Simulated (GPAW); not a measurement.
The Ge K edge of atom 3 in Rb2GeF6 (Fm-3m), with 6 F at 1.81 Å (octahedral, site symmetry m-3m), was computed in 2 ways: full core hole (charged cell) and no core hole. Program and functional: GPAW, LDA, Gaussian full width 1.96 eV up to 4 eV, rising linearly to 3.5 eV at 25 eV; cells of 9 atoms.

Each run is counted from its own lowest empty level or Fermi level and scaled to a mean of 1 over its first 20 eV.

```
E (eV)  run 1  run 2
  -2.0   0.00   0.00
  -1.5   0.00   0.00
  -1.0   0.00   0.00
  -0.5   0.00   0.00
   0.0   0.00   0.00
   0.5   0.00   0.00
   1.0   0.00   0.01
   1.5   0.00   0.01
   2.0   0.00   0.04
   2.5   0.03   0.11
   3.0   0.11   0.23
   3.5   0.40   0.39
   4.0   1.04   0.57
   4.5   2.14   0.75
   5.0   3.44   0.91
   5.5   4.33   1.08
   6.0   4.42   1.34
   6.5   3.79   1.85
   7.0   2.99   2.63
   7.5   2.42   3.51
   8.0   2.07   4.07
   8.5   1.83   3.95
   9.0   1.57   3.26
   9.5   1.25   2.33
  10.0   0.91   1.52
  10.5   0.60   0.99
  11.0   0.38   0.69
  11.5   0.27   0.55
  12.0   0.22   0.49
  12.5   0.22   0.50
  13.0   0.23   0.53
  13.5   0.25   0.56
  14.0   0.28   0.57
  14.5   0.31   0.57
  15.0   0.34   0.56
  15.5   0.35   0.57
  16.0   0.36   0.58
  16.5   0.37   0.60
  17.0   0.38   0.60
  17.5   0.40   0.58
  18.0   0.42   0.54
  18.5   0.44   0.50
  19.0   0.44   0.47
  19.5   0.44   0.45
  20.0   0.42   0.45
  20.5   0.40   0.48
  21.0   0.39   0.52
  21.5   0.39   0.57
  22.0   0.41   0.60
  22.5   0.44   0.62
  23.0   0.47   0.61
  23.5   0.50   0.59
  24.0   0.52   0.56
  24.5   0.51   0.54
  25.0   0.49   0.52
  25.5   0.47   0.52
  26.0   0.45   0.53
  26.5   0.44   0.54
  27.0   0.44   0.55
  27.5   0.45   0.55
  28.0   0.46   0.55
  28.5   0.47   0.55
  29.0   0.48   0.55
  29.5   0.48   0.55
  30.0   0.47   0.55
  30.5   0.47   0.55
  31.0   0.47   0.54
  31.5   0.46   0.52
  32.0   0.46   0.50
```

Which run is which?

Run 1: full core hole (charged cell) (area from −2 to 6 eV 6.9, main maxima 5.8 eV (4.50) and 24.0 eV (0.52)). Run 2: no core hole (area from −2 to 6 eV 2.4, main maxima 8.2 eV (4.11), 16.8 eV (0.60) and 22.6 eV (0.62)). With each curve scaled to its own mean, the area from −2 to 6 eV with the hole is 6.9 against 2.4, and the centre of weight from −1 to 20 eV moves by -1.5 eV, while the pattern of peaks shifts by -2.0 eV: the hole pulls the absorber's empty states down.

Run times and hardware (GPAW, LDA, Rb2GeF6, 9 atoms, cutoff 500 eV), all on 4 MPI ranks of Intel Xeon 6975P-C (Granite Rapids), shared host:

| run | k-mesh | spectrum's k-mesh | empty bands | core hole | wall time |
| --- | --- | --- | --- | --- | --- |
| SCF | 5×5×5 | – | – | – | 7.3 s |
| core-level spectrum | 5×5×5 | 4×4×4 | 92 | – | 14 s |
| core-level spectrum | 4×4×4 | 4×4×4 | 92 | FCH | 13 s |

[Banner, clock and machine lines of the logs are left out without a mark of their own.]

[Logs are printed without paths, hosts, clocks, repeated set-up lines and the standing remarks that a program may print on its own settings, such as how far it seeks lower states.]

[Hosts, paths, dates, database ids (printed as entryN), source tags and the programs' standing remarks are cut or masked in the printed files.]

[Lists of maxima count a maximum above −3 eV only where it reaches 4 % of the highest in the window and stands out from its surroundings by 2 % of it (1.5 % where it reaches 55 %); shoulders and weaker maxima are passed over, and of the rest the first, up to two pre-edge ones and the few strongest are named.]
